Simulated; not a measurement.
# CaF2 (Fm-3m): the host for defect calculations, part 2 of 2

Before any defect goes in: CaF2 (Fm-3m) at rest, and how it screens a charge.

Plane-wave PAW DFPT, PBEsol; dielectric tensors, Born charges and zone-centre modes of the host (the session's first sound run).

So far, mean electronic dielectric tensor: step 2 (dielectric tensors of the host) 2.29.

## (3) Defect free supercell relaxed from displaced atoms

This step: plane-wave PAW DFT, PBE; relaxation of the defect-free supercell from random displacements, a test of the host's stability.

System of this step: CaF2 (Fm-3m). The cell holds 108 atoms: 36 Ca and 72 F. Cell: a = 11.692 Å, b = 11.692 Å, c = 15.590 Å, α = 60.0°, β = 60.0°, γ = 60.0°.

File pristine.rattled/input.yaml:

```yaml
crystal:
  lattice:
    - [0.0, 8.2676387152, 8.2676387152]
    - [8.2676387152, 0.0, 8.2676387152]
    - [11.0235182869, 11.0235182869, 0.0]
  atoms:
    - { symbol: Ca, position: [0.0, 0.0, 0.0] }
    - { symbol: F, position: [0.25, 0.25, 0.1875] }
    - { symbol: F, position: [0.0833333333, 0.0833333333, 0.0625] }
    - { symbol: Ca, position: [0.0, 0.0, 0.25] }
    - { symbol: F, position: [0.25, 0.25, 0.4375] }
    - { symbol: F, position: [0.0833333333, 0.0833333333, 0.3125] }
    - { symbol: Ca, position: [0.0, 0.0, 0.5] }
    - { symbol: F, position: [0.25, 0.25, 0.6875] }
    - { symbol: F, position: [0.0833333333, 0.0833333333, 0.5625] }
    - { symbol: Ca, position: [0.0, 0.0, 0.75] }
    - { symbol: F, position: [0.25, 0.25, 0.9375] }
    - { symbol: F, position: [0.0833333333, 0.0833333333, 0.8125] }
    - { symbol: Ca, position: [0.0, 0.3333333333, 0.0] }
    - { symbol: F, position: [0.25, 0.5833333333, 0.1875] }
    - { symbol: F, position: [0.0833333333, 0.4166666667, 0.0625] }
    - { symbol: Ca, position: [0.0, 0.3333333333, 0.25] }
    - { symbol: F, position: [0.25, 0.5833333333, 0.4375] }
    - { symbol: F, position: [0.0833333333, 0.4166666667, 0.3125] }
    - { symbol: Ca, position: [0.0, 0.3333333333, 0.5] }
    - { symbol: F, position: [0.25, 0.5833333333, 0.6875] }
    - { symbol: F, position: [0.0833333333, 0.4166666667, 0.5625] }
    - { symbol: Ca, position: [0.0, 0.3333333333, 0.75] }
    - { symbol: F, position: [0.25, 0.5833333333, 0.9375] }
    - { symbol: F, position: [0.0833333333, 0.4166666667, 0.8125] }
    - { symbol: Ca, position: [0.0, 0.6666666667, 0.0] }
    - { symbol: F, position: [0.25, 0.9166666667, 0.1875] }
    - { symbol: F, position: [0.0833333333, 0.75, 0.0625] }
    - { symbol: Ca, position: [0.0, 0.6666666667, 0.25] }
    - { symbol: F, position: [0.25, 0.9166666667, 0.4375] }
    - { symbol: F, position: [0.0833333333, 0.75, 0.3125] }
[... 72 atom lines left out ...]
    - { symbol: Ca, position: [0.6666666667, 0.6666666667, 0.5] }
    - { symbol: F, position: [0.9166666667, 0.9166666667, 0.6875] }
    - { symbol: F, position: [0.75, 0.75, 0.5625] }
    - { symbol: Ca, position: [0.6666666667, 0.6666666667, 0.75] }
    - { symbol: F, position: [0.9166666667, 0.9166666667, 0.9375] }
    - { symbol: F, position: [0.75, 0.75, 0.8125] }
basis:
  ecutwfc: 420
  xc_grid: 2
hamiltonian:
  xc: pbe
kpoints:
  mp_grid: { grid: [1, 1, 1] }
scf:
  occupations: { method: fermi_dirac, width: 0.01 }
  max_iter: 100
  lower_state_search: "off"
output:
  forces: true
relax:
  f_tol: 0.015
  max_steps: 120
  random_displacement: { amplitude: 0.06, seed: 9284 }
checkpoint:
  write: "../pristine.rattled.run"
  compress: false
  write_wavefunctions: false
  write_every: 100000
```

The run is started by

```
$ dft run input.yaml --threads 8 --pin off --max-ram 15073MiB --backend cpu --events-out ev --progress --plain --runs-dir out
```

Numbers of over 12 decimals in the logs are rounded to 6 here.

Output:

```text
[...]
Crystal: 108 atoms, lattice volume = 1507.000 Å³
Basis set: ecut = 420 eV, 29567 PW (Γ), exchange–correlation on 160×160×216 points (8 copies of the dense FFT grid, shifted against one another)
Bands: 540, of which v1, the nominal top of the filled ones, is band 432 counted from 1 (431 counted from 0)
Symmetry: 1 space group operations
k-points: 1
[...]
SCF iter   1: F=—  HF=-123832.069237 eV  |F-HF|=—  |Δ(HF+E_count)|=         —  Δρ=5.26e-4  dr2=2.73e-3  ethr=1.77e-3  ⟨swp⟩=7.0  Hψ=2299  notcnv=0  defer=81
[...]
SCF iter   6: F=-123832.086364 eV  HF=-123832.086365 eV  |F-HF|=5.82e-7  |Δ(HF+E_count)|=   3.39e-6  Δρ=1.10e-5  dr2=1.18e-6  ethr=6.51e-10  ⟨swp⟩=3.0  Hψ=1364  notcnv=0
SCF 1 converged in 6 iterations: F = -123832.086364 eV  dr2 = 1.18e-6
[...]
relax step   1: F+E_penalty+E_count = -123832.08636413 eV  Δ(F+E_penalty+E_count) = +0.000e0 eV  max|allowed force component| = 6.899e-1 eV/Å  Δτ_max = 0.0000 Å  (6 SCF iters, dr2 threshold 5.63e-6 eV, accepted)
[... the SCF cycles and remarks between the steps are left out from here to the last step ...]
relax step   2: F+E_penalty+E_count = -123832.80013806 eV  Δ(F+E_penalty+E_count) = -7.138e-1 eV  max|allowed force component| = 3.448e-1 eV/Å  Δτ_max = 0.1260 Å  (7 SCF iters, dr2 threshold 2.97e-5 eV, accepted)
relax step   3: F+E_penalty+E_count = -123833.19091494 eV  Δ(F+E_penalty+E_count) = -3.908e-1 eV  max|allowed force component| = 1.004e-2 eV/Å  Δτ_max = 0.0816 Å  (6 SCF iters, dr2 threshold 7.43e-6 eV, accepted)
iter 1 solved again at ethr=6.36e-10 eV; its pass at ethr=3.10e-3 eV (dr2=5.50e-6 eV) is discarded
[...]
SCF iter   4: F=-123833.190916 eV  HF=-123833.190916 eV  |F-HF|=7.12e-8  |Δ(HF+E_count)|=   8.93e-7  Δρ=2.29e-6  dr2=7.64e-8  ethr=1.16e-11  ⟨swp⟩=1.0  Hψ=1629  notcnv=0
SCF 4 converged in 4 iterations: F = -123833.190916 eV  dr2 = 7.64e-8
relax step   4: F+E_penalty+E_count = -123833.19091643 eV  Δ(F+E_penalty+E_count) = -1.497e-6 eV  max|allowed force component| = 9.963e-3 eV/Å  Δτ_max = 0.0000 Å  (4 SCF iters, accepted)
SCF converged after 4 iterations
Free energy (F): -123833.190916 eV
[...]
Internal energy: -123833.190916 eV  (E = F + TS)
E sigma→0 (E₀):  -123833.190916 eV
Fermi energy:    6.578178 eV
[...]
--- Forces (eV/Å), atoms counted from 1 ---
  atom   1  Ca     0.00412486    -0.00301737    -0.00539674
  atom   2  F      0.00051806     0.00515654    -0.00076710
  atom   3  F     -0.00530970     0.00526422    -0.00198842
  atom   4  Ca     0.00566267    -0.00396123     0.00072273
  atom   5  F      0.00325629    -0.00635233    -0.00595689
  atom   6  F      0.00039673     0.00416515    -0.00258954
  atom   7  Ca    -0.00262353    -0.00196264    -0.00142821
  atom   8  F     -0.00572158     0.00450055    -0.00374626
  atom   9  F     -0.00400908    -0.00149928     0.00142929
  atom  10  Ca    -0.00366836    -0.00111269     0.00302363
  atom  11  F     -0.00366041    -0.00101505     0.00310047
  atom  12  F     -0.00207359    -0.00271137    -0.00227340
  atom  13  Ca     0.00768127    -0.00416744     0.00268236
  atom  14  F      0.00253779     0.00027123    -0.00397471
  atom  15  F      0.00027944     0.00648319    -0.00526501
  atom  16  Ca     0.00476523    -0.00237794     0.00192736
  atom  17  F      0.00126646    -0.00309627     0.00156897
  atom  18  F      0.00312402    -0.00014870    -0.00009226
  atom  19  Ca    -0.00337987     0.00019229     0.00068693
  atom  20  F      0.00312723     0.00089280     0.00463826
  atom  21  F     -0.00466745    -0.00236035    -0.00403725
  atom  22  Ca     0.00152025     0.00321723     0.00861982
  atom  23  F      0.00694454     0.00138003    -0.00342321
  atom  24  F      0.00091862    -0.00078232    -0.00223971
  atom  25  Ca    -0.00536700    -0.00205501    -0.00649469
  atom  26  F      0.00060051    -0.00210445     0.00251677
  atom  27  F     -0.00015624    -0.00407484     0.00636233
  atom  28  Ca    -0.00185533     0.00122727     0.00167815
  atom  29  F     -0.00595542    -0.00350338    -0.00100374
  atom  30  F      0.00377291     0.00253206    -0.00037312
  atom  31  Ca     0.00352882     0.00642455     0.00133146
  atom  32  F      0.00130151    -0.00163978     0.00020081
  atom  33  F      0.00304957    -0.00023874    -0.00265588
  atom  34  Ca    -0.00322353    -0.00061760    -0.00183424
  atom  35  F      0.00057008    -0.00356290    -0.00101585
  atom  36  F     -0.00028818    -0.00058680     0.00484966
  atom  37  Ca     0.00281979     0.00136007     0.00112254
  atom  38  F     -0.00289782    -0.00203594    -0.00003215
  atom  39  F      0.00128755    -0.00301835    -0.00095304
  atom  40  Ca    -0.00646831    -0.00341315     0.00185465
  atom  41  F      0.00230484     0.00178311    -0.00099585
  atom  42  F     -0.00217266     0.00120725     0.00042305
  atom  43  Ca    -0.00470619     0.00611301     0.00721782
  atom  44  F      0.00268318     0.00322003    -0.00208983
  atom  45  F      0.00398649    -0.00373450    -0.00607996
  atom  46  Ca     0.00131627     0.00657800     0.00242976
  atom  47  F     -0.00379113     0.00106992    -0.00050293
  atom  48  F      0.00046073    -0.00103116     0.00551432
  atom  49  Ca    -0.00129188    -0.00573391     0.00124920
  atom  50  F     -0.00335056    -0.00349952    -0.00393590
  atom  51  F      0.00085035     0.00111428     0.00225052
  atom  52  Ca     0.00252833    -0.00007589     0.00270578
  atom  53  F     -0.00118271     0.00147340    -0.00032212
  atom  54  F     -0.00104655    -0.00000932     0.00043235
  atom  55  Ca     0.00423493     0.00226983     0.00365847
  atom  56  F      0.00124353     0.00269279    -0.00281118
  atom  57  F     -0.00232718    -0.00099174    -0.00116394
  atom  58  Ca     0.00511162    -0.00996284     0.00627413
  atom  59  F      0.00126334    -0.00474458    -0.00308298
  atom  60  F      0.00048147     0.00766722     0.00091553
  atom  61  Ca    -0.00204344     0.00849857    -0.00324371
  atom  62  F      0.00319278    -0.00713314     0.00042830
  atom  63  F     -0.00791112    -0.00647955     0.00005871
  atom  64  Ca    -0.00078434     0.00125084     0.00612138
  atom  65  F     -0.00252916     0.00168569    -0.00102661
  atom  66  F     -0.00204323     0.00226235    -0.00093990
  atom  67  Ca    -0.00434255     0.00541511     0.00068747
  atom  68  F      0.00589714     0.00035870    -0.00959776
  atom  69  F      0.00545978     0.00180112    -0.00129502
  atom  70  Ca    -0.00556404     0.00194573    -0.00071587
  atom  71  F      0.00414500    -0.00288287    -0.00056106
  atom  72  F      0.00383768    -0.00217706    -0.00538703
  atom  73  Ca     0.00762083     0.00145437    -0.00117749
  atom  74  F     -0.00110666     0.00124013    -0.00286085
  atom  75  F     -0.00527658    -0.00067825    -0.00197220
  atom  76  Ca    -0.00250933     0.00189653     0.00477132
  atom  77  F     -0.00316710    -0.00050742    -0.00175817
  atom  78  F      0.00448111     0.00213421    -0.00835842
  atom  79  Ca     0.00248343     0.00765298    -0.00257513
  atom  80  F     -0.00434760     0.00941390    -0.00043720
  atom  81  F     -0.00010809     0.00476051    -0.00620392
  atom  82  Ca    -0.00522233    -0.00402020    -0.00076526
  atom  83  F     -0.00780411     0.00088505     0.00356280
  atom  84  F      0.00093839    -0.00048642    -0.00078691
  atom  85  Ca     0.00022914     0.00412443     0.00538903
  atom  86  F     -0.00067491    -0.00418635     0.00224645
  atom  87  F     -0.00011357    -0.00649837     0.00081445
  atom  88  Ca    -0.00344237     0.00116527     0.00454673
  atom  89  F     -0.00044786     0.00143219     0.00192255
  atom  90  F      0.00237786    -0.00085577    -0.00399424
  atom  91  Ca     0.00348549     0.00255792    -0.00192325
  atom  92  F      0.00713831    -0.00041657    -0.00491169
  atom  93  F      0.00244760     0.00084095    -0.00324850
  atom  94  Ca     0.00004229    -0.00722644     0.00789032
  atom  95  F     -0.00376972    -0.00687858     0.00320986
  atom  96  F     -0.00918772     0.00388916    -0.00045668
  atom  97  Ca    -0.00326858     0.00483393     0.00100826
  atom  98  F      0.00281770     0.00105069     0.00135580
  atom  99  F      0.00035747    -0.00529265     0.00260575
  atom 100  Ca     0.00109829     0.00078211     0.00257019
  atom 101  F      0.00096577     0.00107649     0.00119256
  atom 102  F     -0.00411756    -0.00164949     0.00006925
  atom 103  Ca     0.00344611     0.00407663    -0.00156776
  atom 104  F      0.00884607    -0.00090928     0.00490899
  atom 105  F     -0.00130194     0.00015631    -0.00112503
  atom 106  Ca     0.00112948    -0.00307608     0.00163364
  atom 107  F      0.00145811    -0.00229809     0.00385649
  atom 108  F     -0.00113827    -0.00202499     0.00335818
  max |Σ_I F_I| component: 1.80e-4 eV/Å
--- Relaxed structure (4 steps of the walk, 4 accepted, 0 SCFs on fresh bases) ---
  F+E_penalty+E_count = -123833.19091643 eV   max|allowed force component| = 9.963e-3 eV/Å
  atoms:
    - { symbol: Ca, position: [-0.000108, 0.000121, 0.000123] }
    - { symbol: F, position: [0.249794, 0.250161, 0.187461] }
    - { symbol: F, position: [0.083084, 0.083544, 0.062529] }
    - { symbol: Ca, position: [-2.9527791050585012e-5, 3.8135880228387425e-5, 0.250009] }
    - { symbol: F, position: [0.249999, 0.250003, 0.437691] }
    - { symbol: F, position: [0.083166, 0.083494, 0.312583] }
    - { symbol: Ca, position: [-0.000252, 0.000239, 0.500127] }
    - { symbol: F, position: [0.249678, 0.250264, 0.687625] }
    - { symbol: F, position: [0.082821, 0.083620, 0.562954] }
    - { symbol: Ca, position: [-0.000338, 0.000110, 0.750261] }
    - { symbol: F, position: [0.249892, 0.249863, 0.937791] }
    - { symbol: F, position: [0.083150, 0.083515, 0.812643] }
    - { symbol: Ca, position: [-0.000125, 0.333349, 0.000147] }
    - { symbol: F, position: [0.250013, 0.583501, 0.187437] }
    - { symbol: F, position: [0.083346, 0.417094, 0.062369] }
    - { symbol: Ca, position: [-3.154712985448116e-5, 0.333370, 0.250055] }
    - { symbol: F, position: [0.249800, 0.583337, 0.437666] }
    - { symbol: F, position: [0.083424, 0.416675, 0.312597] }
    - { symbol: Ca, position: [-0.000310, 0.333591, 0.500180] }
    - { symbol: F, position: [0.249674, 0.583370, 0.687643] }
    - { symbol: F, position: [0.083111, 0.416811, 0.562651] }
    - { symbol: Ca, position: [-0.000467, 0.333510, 0.750207] }
    - { symbol: F, position: [0.250244, 0.583593, 0.937269] }
    - { symbol: F, position: [0.083154, 0.416631, 0.812730] }
    - { symbol: Ca, position: [-4.494501093649239e-5, 0.666751, 0.000181] }
    - { symbol: F, position: [0.249704, 0.916796, 0.187676] }
    - { symbol: F, position: [0.083245, 0.749878, 0.062664] }
    - { symbol: Ca, position: [-0.000179, 0.666710, 0.250116] }
    - { symbol: F, position: [0.249543, 0.917088, 0.437842] }
    - { symbol: F, position: [0.083182, 0.750018, 0.312517] }
    - { symbol: Ca, position: [-0.000249, 0.666829, 0.500009] }
    - { symbol: F, position: [0.249790, 0.916748, 0.687682] }
    - { symbol: F, position: [0.083188, 0.750193, 0.562465] }
    - { symbol: Ca, position: [-0.000165, 0.666659, 0.750193] }
    - { symbol: F, position: [0.249916, 0.916639, 0.937659] }
    - { symbol: F, position: [0.083009, 0.750100, 0.812707] }
    - { symbol: Ca, position: [0.333268, -4.390525312325533e-5, 0.000186] }
    - { symbol: F, position: [0.582946, 0.250176, 0.187748] }
    - { symbol: F, position: [0.416750, 0.083170, 0.062699] }
    - { symbol: Ca, position: [0.333083, 0.000108, 0.250257] }
    - { symbol: F, position: [0.583182, 0.250195, 0.437431] }
    - { symbol: F, position: [0.416276, 0.083544, 0.312608] }
    - { symbol: Ca, position: [0.332869, 0.000258, 0.500213] }
    - { symbol: F, position: [0.583242, 0.249951, 0.687591] }
    - { symbol: F, position: [0.416660, 0.083439, 0.562631] }
    - { symbol: Ca, position: [0.333251, 0.000185, 0.749966] }
    - { symbol: F, position: [0.583090, 0.250140, 0.937581] }
    - { symbol: F, position: [0.416499, 0.083170, 0.812712] }
    - { symbol: Ca, position: [0.333226, 0.333380, 0.000123] }
    - { symbol: F, position: [0.583134, 0.583530, 0.187821] }
    - { symbol: F, position: [0.416408, 0.416763, 0.062589] }
    - { symbol: Ca, position: [0.333120, 0.333460, 0.250103] }
    - { symbol: F, position: [0.583025, 0.583564, 0.437535] }
    - { symbol: F, position: [0.416391, 0.416868, 0.312619] }
    - { symbol: Ca, position: [0.333122, 0.333438, 0.500121] }
    - { symbol: F, position: [0.583096, 0.583542, 0.687488] }
    - { symbol: F, position: [0.416549, 0.416746, 0.562643] }
    - { symbol: Ca, position: [0.333228, 0.333145, 0.750202] }
    - { symbol: F, position: [0.583132, 0.583503, 0.937786] }
    - { symbol: F, position: [0.416347, 0.416784, 0.812487] }
    - { symbol: Ca, position: [0.333228, 0.666933, -9.847553024910916e-6] }
    - { symbol: F, position: [0.583324, 0.916539, 0.187759] }
    - { symbol: F, position: [0.416521, 0.750183, 0.062833] }
    - { symbol: Ca, position: [0.333053, 0.666710, 0.250217] }
    - { symbol: F, position: [0.582972, 0.917126, 0.437538] }
    - { symbol: F, position: [0.416149, 0.750372, 0.312740] }
    - { symbol: Ca, position: [0.332900, 0.666871, 0.500178] }
    - { symbol: F, position: [0.583676, 0.917016, 0.687250] }
    - { symbol: F, position: [0.416434, 0.750191, 0.562492] }
    - { symbol: Ca, position: [0.333136, 0.666850, 0.750041] }
    - { symbol: F, position: [0.583435, 0.916621, 0.937567] }
    - { symbol: F, position: [0.416906, 0.750322, 0.812346] }
    - { symbol: Ca, position: [0.666613, -7.469361930517726e-5, 0.000159] }
    - { symbol: F, position: [0.916744, 0.250221, 0.187500] }
    - { symbol: F, position: [0.749665, 0.083580, 0.062680] }
    - { symbol: Ca, position: [0.666365, 0.000162, 0.250135] }
    - { symbol: F, position: [0.916687, 0.250270, 0.437555] }
    - { symbol: F, position: [0.750147, 0.083593, 0.312250] }
    - { symbol: Ca, position: [0.666606, 0.000310, 0.499832] }
    - { symbol: F, position: [0.916012, 0.250486, 0.687744] }
    - { symbol: F, position: [0.750025, 0.083811, 0.562281] }
    - { symbol: Ca, position: [0.666631, 3.9737387180605044e-5, 0.750074] }
    - { symbol: F, position: [0.916137, 0.250241, 0.937732] }
    - { symbol: F, position: [0.749940, 0.083340, 0.812626] }
    - { symbol: Ca, position: [0.666243, 0.333512, 0.000230] }
    - { symbol: F, position: [0.916537, 0.583294, 0.187815] }
    - { symbol: F, position: [0.749775, 0.416655, 0.062847] }
    - { symbol: Ca, position: [0.666456, 0.333516, 0.250119] }
    - { symbol: F, position: [0.916446, 0.583414, 0.437604] }
    - { symbol: F, position: [0.750018, 0.416702, 0.312580] }
    - { symbol: Ca, position: [0.666545, 0.333565, 0.499973] }
    - { symbol: F, position: [0.916688, 0.583421, 0.687456] }
    - { symbol: F, position: [0.749746, 0.416890, 0.562513] }
    - { symbol: Ca, position: [0.666294, 0.333450, 0.750195] }
    - { symbol: F, position: [0.916450, 0.583314, 0.937819] }
    - { symbol: F, position: [0.749384, 0.417187, 0.812734] }
    - { symbol: Ca, position: [0.666489, 0.666720, 0.000245] }
    - { symbol: F, position: [0.916563, 0.916660, 0.187497] }
    - { symbol: F, position: [0.749978, 0.749942, 0.062770] }
    - { symbol: Ca, position: [0.666453, 0.666727, 0.250215] }
    - { symbol: F, position: [0.916532, 0.916806, 0.437469] }
    - { symbol: F, position: [0.749775, 0.750178, 0.312757] }
    - { symbol: Ca, position: [0.666377, 0.666908, 0.500022] }
    - { symbol: F, position: [0.916524, 0.916509, 0.687596] }
    - { symbol: F, position: [0.749815, 0.750205, 0.562486] }
    - { symbol: Ca, position: [0.666594, 0.666844, 0.750036] }
    - { symbol: F, position: [0.916526, 0.916707, 0.937730] }
    - { symbol: F, position: [0.749847, 0.749894, 0.812729] }
```

Run time: 31 s. Hardware: 8 threads of Intel Xeon Platinum 8375C at 2.90GHz (Ice Lake), shared host; peak memory 2.4 GiB; 3.5 min of CPU time.

The steps of the relaxation:

| step | energy less that of the first step (eV) | largest force component (eV/Å) |
| --- | --- | --- |
| 1 | 0.0000 | 0.6899 |
| 2 | -0.7138 | 0.3448 |
| 3 | -1.1046 | 0.0100 |
| 4 | -1.1046 | 0.0100 |

The relaxation ends 10 meV an atom lower than the displaced start, with a largest force component of 0.0100 eV/Å.

## (4) Results

* electronic dielectric constant: 2.29
* static dielectric constant: 9.61
* gap on the k-mesh of the response run (PBEsol): 6.96 eV
* symmetric supercell less the displaced and relaxed one: -0.001 eV

The energy fell by 1.105 eV from the randomly displaced start; against the sites as typed, F68 ends farthest off, by 0.01 Å, once the mean shift is taken out. The displaced cell ends within 0.01 eV of the symmetric one, so no lower structure shows in this supercell. The k-mesh can miss the band edges, so this gap is an upper bound at this level. All at zero temperature.

Comparison with the measured values:

| quantity | measured | PBEsol |
| --- | --- | --- |
| static dielectric constant (mean of the tensor) | 6.505 | 9.61 (+47.7 %) |

Measured values from arxiv:1209.0110 (2012).

How well it matches: The static dielectric constant is off by +47.7 %: a clear miss. The grades are ours: good and fair within 10 and 25 % for the static dielectric constant. For static dielectric constant the calculation has a static lattice, without zero-point motion or thermal motion (measured at up to 81 K).

[Logs are printed without paths, hosts, clocks, repeated set-up lines and the standing remarks that a program may print on its own settings, such as how far it seeks lower states.]

[Hosts, paths, dates, database ids (printed as entryN), source tags and the programs' standing remarks are cut or masked in the printed files.]

[Runs of the host that timed out are not shown.]

[For some hosts the program warned that the k-mesh of the response run may be too coarse for force constants and the static dielectric constant; such warnings are not always shown.]
